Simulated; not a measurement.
# ZrO2 (Cubic zirconia, Fm-3m): the dielectric response against the k mesh, part 2 of 2

Aim: how dense a k mesh do ε∞ and the zone-centre modes of ZrO2 (Cubic zirconia, Fm-3m) need?

DFT LDA, scalar-relativistic, plane waves, PAW; PAW set soft_1.

So far. Step 3 (Tight relaxation): The forces vanish by symmetry and the pressure is -0.004 GPa, within the tolerances set. The cell now holds 10.58 Å³/atom. The relaxed cell has a = 5.026 Å (conventional setting).

The database entry behind the starting cell differs from later determinations by our own check (about 0.5 % short), so it need not match the best structure at ambient conditions.

### Step 4. Response on one mesh, 4×4×4

The force constants come from the linear response of the density to a displacement.

The response is solved on 4×4×4 k points.

Contents of input.yaml:

```yaml
crystal:
  lattice:
    - [0.0, 2.5132368827, 2.5132368827]
    - [2.5132368827, 0.0, 2.5132368827]
    - [2.5132368827, 2.5132368827, 0.0]
  atoms:
    - { symbol: O, position: [0.25, 0.25, 0.25] }
    - { symbol: O, position: [0.75, 0.75, 0.75] }
    - { symbol: Zr, position: [0.0, 0.0, 0.0] }
kpoints:
  mp_grid: { grid: [4, 4, 4] }
hamiltonian:
  xc: lda
  pseudopotentials: { kind: paw, paw: { folder: soft_1 }, xc_functional: pbe }
scf:
  occupations: { method: fixed }
output:
  eigenvalues: true
phonons:
  method: dfpt
  dielectric: true
  rigid_motions: translations
  field_mesh: kpoints
```

On the command line:

```console
> dft run input.yaml --threads 4 --pin off --max-ram 10240MiB --backend cpu --events-out ev --progress --plain --runs-dir out
```

Numbers of over 12 decimals in the logs are rounded to 6 here.

Output:

```text
[...]
Crystal: 3 atoms, lattice volume = 31.749 Å³
Basis set: ecut = 420 eV, 609 PW (Γ), exchange–correlation on 48×48×48 points (8 copies of the dense FFT grid, shifted against one another)
Bands: 16, of which v1, the nominal top of the filled ones, is band 12 counted from 1 (11 counted from 0)
Symmetry: 48 space group operations
k-points: 18 of 64 (irreducible under 4 space group operations, time reversal used)
[...]
SCF iter   1: F=—  HF=-5193.751235 eV  |F-HF|=—  |Δ(HF+E_count)|=         —  Δρ=5.61e-2  dr2=9.30e-1  ethr=3.10e-3  ⟨swp⟩=4.0  Hψ=1271  notcnv=0  defer=36
[...]
SCF iter   9: F=-5193.578811 eV  HF=-5193.578811 eV  |F-HF|=1.82e-12  |Δ(HF+E_count)|=  7.19e-11  Δρ=4.67e-8  dr2=4.88e-13  ethr=1.00e-12  ⟨swp⟩=7.5  Hψ=1657  notcnv=0
SCF 1 converged in 9 iterations: F = -5193.578811 eV  dr2 = 4.88e-13
[...]
NSCF: frozen V_eff on 1 k-points
DFPT response loops at Γ: preconditioner auto → none (the input reference at scf.mixing.eps_inf says where Resta's filter doesn't serve); β = 0.50; Broyden in place of MSR1
WARN: field response: the 4×4×4 k-mesh looks too coarse for the field response at k = (0.0000, 0.0000, 0.0000), direct gap 3.907 eV: take ε∞, Z* and everything formed from them as unconverged in the mesh. The response there varies over an interband length of 1.17 Å as this mesh's differences read it, which a coarse mesh reads short; the mesh's real-space period, 14.2 Å, is under 14 times that, 16.4 Å: field_mesh: auto, beside no phonons.dynamical_quadrupoles, solves it inside a basis that this mesh spans and, under method: fd, where it gets none, on a denser mesh; else type a denser kpoints.mp_grid, and compare
SCF converged after 9 iterations
Free energy (F): -5193.578811 eV
[...]
Internal energy: -5193.578811 eV  (E = F + TS)
E sigma→0 (E₀):  -5193.578811 eV
Fermi energy:    12.359033 eV
[...]
--- Band table (eV; the first three rows and the last of 18) ---
  k-point 0: bands = [... 8 lower, 6.8559, 11.8031, 11.8031, 11.8031, 15.7097, 15.7097, 19.0098, 22.2153]
  k-point 1: bands = [... 8 lower, 8.3772, 10.6802, 10.9871, 10.9871, 16.4816, 16.4816, 19.3484, 21.4989]
  k-point 2: bands = [... 8 lower, 9.7232, 9.8142, 10.6735, 10.6735, 16.4104, 16.4104, 18.8328, 21.2323]
  k-point 17: bands = [... 8 lower, 9.8959, 9.8959, 10.9222, 12.1446, 16.8666, 17.0416, 19.0001, 19.0001]
--- Phonons (Γ-DFPT): 2 representative perturbations + reference, on 18 of 64 k-points (Σ response iterations 6) ---
  k mesh reduced under 4 symmetry operations, with k and −k counted as one. Each operation leaves every solved perturbation unchanged. A smaller set is not considered because the run solves the response to a homogeneous field
  ASR residual: 2.952e-5 → 0.000e0 eV/Å²; symmetrization residual: 5.247e-7 eV/Å²
  ASR residual per site (eV/Å²): 2.95e-5 2.95e-5 2.32e-5
  Γ frequencies (cm⁻¹): 0.00 0.00 0.00 261.62 261.62 261.62 580.23 580.23 580.23
  ε∞ (high-frequency dielectric tensor):
        5.567936    -0.000000     0.000000
        0.000000     5.567936     0.000000
        0.000000     0.000000     5.567936
  ε⁰ (static dielectric tensor: ions relaxed, cell fixed):
       37.093244    -0.000000    -0.000000
       -0.000000    37.093244     0.000000
       -0.000000     0.000000    37.093244
  ε⁰ − ε∞ (ionic part):
       31.525308    -0.000000    -0.000000
       -0.000000    31.525308     0.000000
       -0.000000     0.000000    31.525308
  softest optical mode at Γ: 261.62 cm⁻¹; the repairs (sum rule, projections) moved no ω² at Γ by more than (0.76 cm⁻¹)²
  Born effective charges Z* (e; rows j = field, columns β = displacement):
    site 0:
        -2.87144    0.00000   -0.00000
         0.00000   -2.87144    0.00000
        -0.00000   -0.00000   -2.87144
    site 1:
        -2.87144    0.00000    0.00000
        -0.00000   -2.87144   -0.00000
         0.00000   -0.00000   -2.87144
    site 2:
         5.74288   -0.00000    0.00000
         0.00000    5.74288   -0.00000
        -0.00000    0.00000    5.74288
  Z* charge neutrality: 9.189e-8 e pre-enforcement
  k-mesh period / interband length: 14.2 Å / 1.17 Å = 12.16 at k = (0.0000, 0.0000, 0.0000), direct gap 3.907 eV — UNDER 14: by this measure the k-mesh is too coarse for the response
  optical modes at Γ without the LO–TO term, one row a degenerate level:
      ω (cm⁻¹)  modes    IR ((D/Å)²/amu)
        261.62      3            96.3610
        580.23      3             0.0000
  optical modes at Γ + LO–TO along q̂ = [1.0000, 0.0000, 0.0000]:
      ω (cm⁻¹)  modes    IR ((D/Å)²/amu)
        261.62      2            64.2407
        580.23      3             0.0000
        675.27      1            32.1203
  optical modes at Γ + LO–TO along q̂ = [0.0000, 1.0000, 0.0000]:
      ω (cm⁻¹)  modes    IR ((D/Å)²/amu)
        261.62      2            64.2407
        580.23      3             0.0000
        675.27      1            32.1203
  optical modes at Γ + LO–TO along q̂ = [0.0000, 0.0000, 1.0000]:
      ω (cm⁻¹)  modes    IR ((D/Å)²/amu)
        261.62      2            64.2407
        580.23      3             0.0000
        675.27      1            32.1203
```

Run time: 1.6 s. Hardware: 4 threads of AMD EPYC 7B13 (Zen 3), shared host; peak memory 0.42 GiB; 5 s of CPU time.

This step gave:

- sum-rule residual before enforcement: 2.95e-5 eV/Å²
- miss of the charge sum rule: 9.19e-8 e
- point group: m-3m
- highest optical mode at the zone centre (no LO-TO term): 580.2 cm⁻¹
- lowest optical zone-centre mode: 261.6 cm⁻¹
- mean high-frequency dielectric constant: 5.568
- largest Born charge (third of the trace): 5.743 e
- mean static dielectric constant: 37.09
- top of the zone-centre spectrum with the field: 675.3 cm⁻¹

Without the LO-TO term the lowest optical mode is real, 262 cm⁻¹, and the highest lies at 580.2 cm⁻¹.

### Step 5. Response on one mesh, 16×16×16

The response is solved on 16×16×16 k points.

input.yaml: that of step 4 with these lines changed.

```diff
@@ -10,3 +10,3 @@
 kpoints:
-  mp_grid: { grid: [4, 4, 4] }
+  mp_grid: { grid: [16, 16, 16] }
 hamiltonian:
```

Output:

```text
[...]
Crystal: 3 atoms, lattice volume = 31.749 Å³
Basis set: ecut = 420 eV, 609 PW (Γ), exchange–correlation on 48×48×48 points (8 copies of the dense FFT grid, shifted against one another)
Bands: 16, of which v1, the nominal top of the filled ones, is band 12 counted from 1 (11 counted from 0)
Symmetry: 48 space group operations
k-points: 621 of 4096 (irreducible under 4 space group operations, time reversal used)
[...]
optical modes at Γ + LO–TO along q̂ = [1.0000, 0.0000, 0.0000]:
      ω (cm⁻¹)  modes    IR ((D/Å)²/amu)
[...]
optical modes at Γ + LO–TO along q̂ = [0.0000, 1.0000, 0.0000]:
      ω (cm⁻¹)  modes    IR ((D/Å)²/amu)
[...]
663.89      1            32.1253
  optical modes at Γ + LO–TO along q̂ = [0.0000, 0.0000, 1.0000]:
      ω (cm⁻¹)  modes    IR ((D/Å)²/amu)
        262.41      2            64.2506
        580.31      3             0.0000
        663.89      1            32.1253
[key lines of the parts left out:]
SCF converged after 9 iterations
Free energy (F): -5193.579285 eV
Fermi energy:    12.358902 eV
```

The job ended after 31 s (4 threads; peak memory 1.4 GiB; 1.9 min of CPU time).

This step gave:

```yaml
sum_rule_residual_before_enforcement: 1.12e-4 eV/Å²
miss_of_the_charge_sum_rule: 3.06e-6 e
highest_optical_mode_at_the_zone_centre_no_lo_to_term: 580.3 cm⁻¹
lowest_optical_zone_centre_mode: 262.4 cm⁻¹
mean_high_frequency_dielectric_constant: 5.803
mean_static_dielectric_constant: 37.14
top_of_the_zone_centre_spectrum_with_the_field: 663.9 cm⁻¹
```

Without the LO-TO term the lowest optical mode is real, 262 cm⁻¹, and the highest lies at 580.3 cm⁻¹.

Between step 4 and this run (k-mesh 16×16×16 and k divisions 16) the value for the mean high-frequency dielectric constant moves from 5.57 to 5.80 (+4 %).

### Step 6. The series together

The members are set side by side, also those not shown above.

One cell throughout; the field response is solved on the k mesh of the run itself. The response against the k mesh:

```csv
k divisions along a1,ε∞,ε0,"largest Born charge in size, a third of the trace (e)","top mode with the field, highest of q along x, y and z (cm⁻¹)",mode 7 T2g (cm⁻¹)
4,5.568,37.09,5.743,675.3,580.2
6,5.783,37.14,5.744,664.9,580.3
8,5.801,37.14,5.743,664,580.3
10,5.803,37.14,5.743,663.9,580.3
12,5.803,37.14,5.743,663.9,580.3
14,5.803,37.14,5.743,663.9,580.3
16,5.803,37.14,5.743,663.9,580.3
```

### Step 7. Summary of results

```json
{
  "members": "7",
  "last mode of the table (no LO-TO term), 4 k divisions": "580.2 cm⁻¹",
  "last mode of the table (no LO-TO term), 16 k divisions": "580.3 cm⁻¹"
}
```

**Reading.** ε∞ goes from 5.57 at 4 divisions to 5.80 at 16; from 6 divisions on it stays within 1 % of the last value. The highest mode without the field stays within 1 cm⁻¹ of its last value from 4 divisions on. The top mode with the field moves by -11.4 cm⁻¹ over the series. With bars of 1 % on ε∞ and 1 cm⁻¹ on this mode, ε∞ needs the denser mesh. These are harmonic frequencies at zero temperature: anharmonic shifts, linewidths and thermal expansion are left out. The PAW files were made for PBE; the program adapts parts of them to the functional of the run, but their partial waves stay those of PBE, an approximation that was not tested in this session. Only the zone centre was solved, so an instability at another wavevector cannot show here. The cubic phase of this oxide is a high-temperature one, known to be unstable at zero temperature to an oxygen mode at X.

[Logs are printed without paths, hosts, clocks, repeated set-up lines and the standing remarks that a program may print on its own settings, such as how far it seeks lower states.]

[Hosts, paths, dates, database ids (printed as entryN), source tags and the programs' standing remarks are cut or masked in the printed files.]
